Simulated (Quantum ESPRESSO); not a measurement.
**Carriers in MoSe2**

Aim: where do the bands of MoSe2 have their extrema, how heavy are electrons and holes, and what Seebeck coefficient follows?

Method: DFT PBE, scalar-relativistic, plane waves, PseudoDojo norm-conserving pseudopotentials, in Quantum ESPRESSO 7.5.

The experiments to compare with:

“Raman Scattering with infrared excitation resonant with MoSe2 indirect band gap” (2022, arxiv:2208.02505) reports for MoSe2, 2H, by FTIR transmission, Tauc procedure (commercial single crystal, 300 K): band gap (indirect gap from Tauc analysis of absorbance) 1.16 ± 0.02 eV [Tauc extrapolation of absorbance; indirect phonon-assisted edge, differs from the PL …].

The database entry behind the starting cell has ideal inner coordinates that were not refined, so it need not match the best structure at ambient conditions.

## (1) Set-up

It takes space group P6_3/mmc (No. 194, hexagonal). Conventional cell: a = 3.288 Å, b = 3.288 Å, c = 12.900 Å, α = 90.00°, β = 90.00°, γ = 120.00°. Nearest to Mo lie 6 Se at 2.49 Å. Nearest to Se lie 3 Mo at 2.49 Å. Farther neighbours and most contacts between anions are not listed.

## (2) A first look on a coarse mesh

A coarse mesh with broad smearing shows cheaply whether there is a gap and how far the cell is from rest. The later settings follow from it.

probe.in reads:

```
&control
   calculation = 'scf'
   prefix = 'x'
   outdir = './tmp'
   pseudo_dir = './pseudo'
   tprnfor = .true.
   tstress = .true.
   verbosity = 'high'
/
&system
   ibrav = 0
   nat = 6
   ntyp = 2
   ecutwfc = 86.0
   occupations = 'smearing'
   smearing = 'gaussian'
   degauss = 0.01
/
&electrons
   conv_thr = 1.0d-07
   mixing_beta = 0.7
   electron_maxstep = 100
/
ATOMIC_SPECIES
 Mo     95.9500  Mo.upf
 Se     78.9710  Se.upf
CELL_PARAMETERS angstrom
     3.288000000    0.000000000    0.000000000
    -1.644000000    2.847492000    0.000000000
     0.000000000    0.000000000   12.900000000
ATOMIC_POSITIONS crystal
 Mo     0.333333000   0.666667000   0.250000000
 Mo     0.666667000   0.333333000   0.750000000
 Se     0.333333000   0.666667000   0.625000000
 Se     0.666667000   0.333333000   0.125000000
 Se     0.333333000   0.666667000   0.875000000
 Se     0.666667000   0.333333000   0.375000000
K_POINTS automatic
 6 6 2 0 0 0
```

Launch:

```console
OMP_NUM_THREADS=1 mpirun -n 4 pw.x -nk 4 -in probe.in > probe.out
```

Output:

```text
Program PWSCF v.7.5

     This program is part of the open-source Quantum ESPRESSO suite
     for quantum simulation of materials; please cite
         "P. Giannozzi et al., J. Phys.:Condens. Matter 21 395502 (2009);
         "P. Giannozzi et al., J. Phys.:Condens. Matter 29 465901 (2017);
         "P. Giannozzi et al., J. Chem. Phys. 152 154105 (2020);
     in publications or presentations arising from this work. More details at

     Message from routine setup:
     using ibrav=0 with symmetry is DISCOURAGED, use correct ibrav instead

     G-vector sticks info
     --------------------
     sticks:   dense  smooth     PW     G-vecs:    dense   smooth      PW
     Sum         925     925    253                87911    87911   13553

     Using Slab Decomposition

     bravais-lattice index     =            0
     lattice parameter (alat)  =       6.2134  a.u.
     unit-cell volume          =     815.0432 (a.u.)^3
     number of atoms/cell      =            6
     number of atomic types    =            2
     number of electrons       =        92.00
     number of Kohn-Sham states=           55
     kinetic-energy cutoff     =      86.0000  Ry
     charge density cutoff     =     344.0000  Ry
     scf convergence threshold =      1.0E-07
     mixing beta               =       0.7000
     number of iterations used =            8  plain     mixing
     Exchange-correlation= PBE
                           (   1   4   3   4   0   0   0)

     celldm(1)=   6.213419  celldm(2)=   0.000000  celldm(3)=   0.000000
     celldm(4)=   0.000000  celldm(5)=   0.000000  celldm(6)=   0.000000

     crystal axes: (cart. coord. in units of alat)
               a(1) = (   1.000000   0.000000   0.000000 )
               a(2) = (  -0.500000   0.866026   0.000000 )
               a(3) = (   0.000000   0.000000   3.923358 )

     reciprocal axes: (cart. coord. in units 2 pi/alat)
               b(1) = (  1.000000  0.577350 -0.000000 )
               b(2) = (  0.000000  1.154700  0.000000 )
               b(3) = (  0.000000 -0.000000  0.254884 )

     PseudoPot. # 1 for Mo read from file:
     ./pseudo/Mo.upf
     Pseudo is Norm-conserving + core correction, Zval = 14.0
     Using radial grid of 1640 points,  6 beta functions with:
                l(1) =   0
                l(2) =   0
                l(3) =   1
                l(4) =   1
                l(5) =   2
                l(6) =   2

     PseudoPot. # 2 for Se read from file:
     ./pseudo/Se.upf
     Pseudo is Norm-conserving + core correction, Zval = 16.0
     Using radial grid of 1214 points,  6 beta functions with:
                l(1) =   0
                l(2) =   0
                l(3) =   1
                l(4) =   1
                l(5) =   2
                l(6) =   2

     atomic species   valence    mass     pseudopotential
     Mo               14.00    95.95000     Mo( 1.00)
     Se               16.00    78.97100     Se( 1.00)

     24 Sym. Ops., with inversion, found (12 have fractional translation)

                                    s                        frac. trans.

      isym =  1     identity

 cryst.   s( 1) = (     1          0          0      )
                  (     0          1          0      )
                  (     0          0          1      )

 cart.    s( 1) = (  1.0000000  0.0000000  0.0000000 )
                  (  0.0000000  1.0000000  0.0000000 )
                  (  0.0000000  0.0000000  1.0000000 )

      isym =  2     180 deg rotation - cart. axis [0,0,1]

 cryst.   s( 2) = (    -1          0          0      )    f =(  0.0000000 )
                  (     0         -1          0      )       (  0.0000000 )
                  (     0          0          1      )       (  0.5000000 )

 cart.    s( 2) = ( -1.0000000  0.0000000  0.0000000 )    f =(  0.0000000 )
                  (  0.0000000 -1.0000000  0.0000000 )       (  0.0000000 )
                  (  0.0000000  0.0000000  1.0000000 )       (  1.9616788 )

      isym =  3     180 deg rotation - cart. axis [0,1,0]

 cryst.   s( 3) = (    -1          0          0      )    f =(  0.0000010 )
                  (     1          1          0      )       (  0.0000000 )
                  (     0          0         -1      )       (  0.5000000 )

 cart.    s( 3) = ( -1.0000000  0.0000000  0.0000000 )    f =(  0.0000010 )
                  (  0.0000000  1.0000000  0.0000000 )       (  0.0000000 )
                  (  0.0000000  0.0000000 -1.0000000 )       (  1.9616788 )

      isym =  4     180 deg rotation - cart. axis [1,0,0]

 cryst.   s( 4) = (     1          0          0      )
                  (    -1         -1          0      )
                  (     0          0         -1      )

 cart.    s( 4) = (  1.0000000  0.0000000  0.0000000 )
                  (  0.0000000 -1.0000000  0.0000000 )
                  (  0.0000000  0.0000000 -1.0000000 )

      isym =  5      60 deg rotation - cryst. axis [0,0,1]

 cryst.   s( 5) = (     1          1          0      )    f =(  0.0000010 )
                  (    -1          0          0      )       (  0.0000000 )
                  (     0          0          1      )       (  0.5000000 )

 cart.    s( 5) = (  0.5000000 -0.8660253  0.0000000 )    f =(  0.0000010 )
                  (  0.8660255  0.5000000  0.0000000 )       (  0.0000000 )
                  (  0.0000000  0.0000000  1.0000000 )       (  1.9616788 )

      isym =  6      60 deg rotation - cryst. axis [0,0,-1]

 cryst.   s( 6) = (     0         -1          0      )    f =( -0.0000000 )
                  (     1          1          0      )       ( -0.0000010 )
                  (     0          0          1      )       (  0.5000000 )

 cart.    s( 6) = (  0.5000000  0.8660253  0.0000000 )    f =(  0.0000005 )
                  ( -0.8660255  0.5000000  0.0000000 )       ( -0.0000009 )
                  (  0.0000000  0.0000000  1.0000000 )       (  1.9616788 )

      isym =  7     120 deg rotation - cryst. axis [0,0,1]

 cryst.   s( 7) = (     0          1          0      )
                  (    -1         -1          0      )
                  (     0          0          1      )

 cart.    s( 7) = ( -0.5000000 -0.8660253  0.0000000 )
                  (  0.8660255 -0.5000000  0.0000000 )
                  (  0.0000000  0.0000000  1.0000000 )

      isym =  8     120 deg rotation - cryst. axis [0,0,-1]

 cryst.   s( 8) = (    -1         -1          0      )
                  (     1          0          0      )
                  (     0          0          1      )

 cart.    s( 8) = ( -0.5000000  0.8660253  0.0000000 )
[...]
14.8363  15.0953  15.8479  16.6581  17.0015  17.1123  17.9388

     occupation numbers
[...]
0.0000   0.0000   0.0000   0.0000   0.0000   0.0000   0.0000

          k = 0.0000-0.5774-0.1274 ( 10992 PWs)   bands (ev):

[...]
14.9781  14.9781  16.2780  16.2780  16.8819  16.8819  18.3137

     occupation numbers
[...]
0.0000   0.0000   0.0000   0.0000   0.0000   0.0000   0.0000

          k = 0.1667 0.2887 0.0000 ( 10949 PWs)   bands (ev):

[...]
occupation numbers
[...]
k = 0.1667 0.2887-0.1274 ( 10992 PWs)   bands (ev):

[...]
occupation numbers
[...]
k = 0.1667 0.4811 0.0000 ( 10977 PWs)   bands (ev):

[...]
14.8959  15.2278  15.3119  16.0845  16.4554  17.3695  18.8193

     occupation numbers
[...]
0.0000   0.0000   0.0000   0.0000   0.0000   0.0000   0.0000

          k = 0.1667 0.4811-0.1274 ( 10988 PWs)   bands (ev):

[...]
14.9582  14.9582  15.7790  15.7790  16.8362  16.8362  19.3206

     occupation numbers
[...]
0.0000   0.0000   0.0000   0.0000   0.0000   0.0000   0.0000

          k = 0.3333 0.5774 0.0000 ( 10941 PWs)   bands (ev):

[...]
14.8650  15.7759  15.7759  15.8675  17.1654  17.1654  18.4593

     occupation numbers
[...]
0.0000   0.0000   0.0000   0.0000   0.0000   0.0000   0.0000

          k = 0.3333 0.5774-0.1274 ( 11010 PWs)   bands (ev):

[...]
7.2920   7.2920   7.8845   7.8845   8.4422   8.4422   8.8656   8.8656
     9.7718   9.7718  10.5085  10.5085  12.5198  12.5198  13.9937  13.9937
    15.3121  15.3121  15.8211  15.8211  17.0777  17.0778  19.2953

     occupation numbers
     1.0000   1.0000   1.0000   1.0000   1.0000   1.0000   1.0000   1.0000
     1.0000   1.0000   1.0000   1.0000   1.0000   1.0000   1.0000   1.0000
     1.0000   1.0000   1.0000   1.0000   1.0000   1.0000   1.0000   1.0000
     1.0000   1.0000   1.0000   1.0000   1.0000   1.0000   1.0000   1.0000
     1.0000   1.0000   1.0000   1.0000   1.0000   1.0000   1.0000   1.0000
     1.0000   1.0000   1.0000   1.0000   1.0000   1.0000   0.0000   0.0000
     0.0000   0.0000   0.0000   0.0000   0.0000   0.0000   0.0000

     the Fermi energy is    13.5240 ev

!    total energy              =   -1251.28344237 Ry
     estimated scf accuracy    <       0.00000002 Ry
     smearing contrib. (-TS)   =      -0.00000001 Ry
     internal energy E=F+TS    =   -1251.28344236 Ry

     The total energy is F=E-TS. E is the sum of the following terms:
     one-electron contribution =    -648.57243081 Ry
     hartree contribution      =     355.69911811 Ry
     xc contribution           =    -235.30356799 Ry
     ewald contribution        =    -723.10656168 Ry

     convergence has been achieved in   8 iterations

     Forces acting on atoms (cartesian axes, Ry/au):

     atom    1 type  1   force =     0.00000000    0.00000000   -0.00000000
     atom    2 type  1   force =     0.00000000    0.00000000    0.00000000
     atom    3 type  2   force =     0.00000000   -0.00000000   -0.04394182
     atom    4 type  2   force =     0.00000000    0.00000000   -0.04394182
     atom    5 type  2   force =    -0.00000000   -0.00000000    0.04394182
     atom    6 type  2   force =    -0.00000000    0.00000000    0.04394182
     The non-local contrib.  to forces
     atom    1 type  1   force =     0.00000000   -0.00000000   -0.00000000
     atom    2 type  1   force =     0.00000000    0.00000000    0.00000000
     atom    3 type  2   force =     0.00000000    0.00000000    0.78862419
     atom    4 type  2   force =     0.00000000    0.00000000    0.78862419
     atom    5 type  2   force =     0.00000000   -0.00000000   -0.78862419
     atom    6 type  2   force =     0.00000000    0.00000000   -0.78862419
     The ionic contribution  to forces
     atom    1 type  1   force =     0.00004234   -0.00001994   -0.00000000
     atom    2 type  1   force =    -0.00004234    0.00001994    0.00000000
     atom    3 type  2   force =     0.00002201   -0.00001032  -36.42099712
     atom    4 type  2   force =    -0.00002201    0.00001032  -36.42099712
[...]
The local contribution  to forces
[...]
The core correction contribution to forces
[...]
The Hubbard contrib.    to forces
[...]
atom    5 type  2   force =     0.00000000    0.00000000    0.00000000
     atom    6 type  2   force =     0.00000000    0.00000000    0.00000000
     The SCF correction term to forces
     atom    1 type  1   force =    -0.00000000    0.00000000   -0.00000000
     atom    2 type  1   force =     0.00000000   -0.00000000   -0.00000000
     atom    3 type  2   force =    -0.00000000    0.00000000    0.00060367
     atom    4 type  2   force =     0.00000001   -0.00000000    0.00060367
     atom    5 type  2   force =    -0.00000000    0.00000000   -0.00060367
     atom    6 type  2   force =     0.00000001   -0.00000000   -0.00060367

     Total force =     0.087884     Total SCF correction =     0.001207

     Computing stress (Cartesian axis) and pressure

          total   stress  (Ry/bohr**3)                   (kbar)     P=       81.98
   0.00043485  -0.00000000   0.00000000           63.97       -0.00        0.00
  -0.00000000   0.00043485   0.00000000           -0.00       63.97        0.00
   0.00000000   0.00000000   0.00080218            0.00        0.00      118.00

     kinetic stress (kbar)  86258.39      0.00      0.00
                                0.00  86258.36      0.00
                                0.00      0.00  86386.11

     local   stress (kbar) -26459.89     -0.05      0.00
                               -0.05 -26459.95     -0.00
                                0.00     -0.00  20083.45

     nonloc. stress (kbar) -42453.92      0.00     -0.00
                                0.00 -42453.90     -0.00
                                0.00      0.00 -42393.79

     hartree stress (kbar)  28583.58     -0.00     -0.00
                               -0.00  28583.58      0.00
                               -0.00      0.00   7032.07

     exc-cor stress (kbar)   9627.01     -0.00      0.00
                               -0.00   9627.01     -0.00
                                0.00     -0.00   9632.19

     corecor stress (kbar) -20364.31      0.00     -0.00
                                0.00 -20364.31      0.00
                               -0.00      0.00 -20364.07

     ewald   stress (kbar) -35126.89      0.06     -0.00
                                0.06 -35126.82      0.00
                               -0.00      0.00 -60257.96

     hubbard stress (kbar)      0.00      0.00      0.00
                                0.00      0.00      0.00
                                0.00      0.00      0.00

     DFT-D   stress (kbar)      0.00      0.00      0.00
[...]
XDM     stress (kbar)      0.00      0.00      0.00
[...]
dft-nl  stress (kbar)      0.00      0.00      0.00
                                0.00      0.00      0.00
                                0.00      0.00      0.00

     TS-vdW  stress (kbar)      0.00      0.00      0.00
                                0.00      0.00      0.00
                                0.00      0.00      0.00

     MDB     stress (kbar)      0.00      0.00      0.00
                                0.00      0.00      0.00
                                0.00      0.00      0.00

     3D-RISM stress (kbar)      0.00      0.00      0.00
                                0.00      0.00      0.00
                                0.00      0.00      0.00

     Writing all to output data dir ./tmp/x.save/ :
     XML data file, charge density, pseudopotentials, collected wavefunctions

   JOB DONE.
```

Wall time 70 s (4 MPI ranks of Arm Neoverse N1, shared host); peak memory 0.19 GiB.

A gap read on the k-mesh alone can miss the band edges.

This step gave:

```yaml
free_energy: -17024.5785 eV
energy_per_atom: -2837.4298 eV
volume_per_atom: 20.13 Å³
pressure: 8.198 GPa
gap_on_the_ground_state_mesh: 0.8834 eV
```

Force by atom:

```
atom  x (eV/Å)  y (eV/Å)  z (eV/Å)  size
 Mo1      0.00      0.00      0.00  0.00
 Mo2      0.00      0.00      0.00  0.00
 Se3      0.00      0.00     -1.13  1.13
 Se4      0.00      0.00     -1.13  1.13
 Se5      0.00      0.00      1.13  1.13
 Se6      0.00      0.00      1.13  1.13
```

The cell starts compressed (8.2 GPa), and the mesh shows a gap of 0.88 eV.

(Part 1 of 5 ends here.)

[Launcher and loader lines and one remark on files are left out of these logs.]

[Logs are printed without paths, hosts, clocks, repeated set-up lines and the standing remarks that a program may print on its own settings, such as how far it seeks lower states.]

[Hosts, paths, dates, database ids (printed as entryN), source tags and the programs' standing remarks are cut or masked in the printed files.]
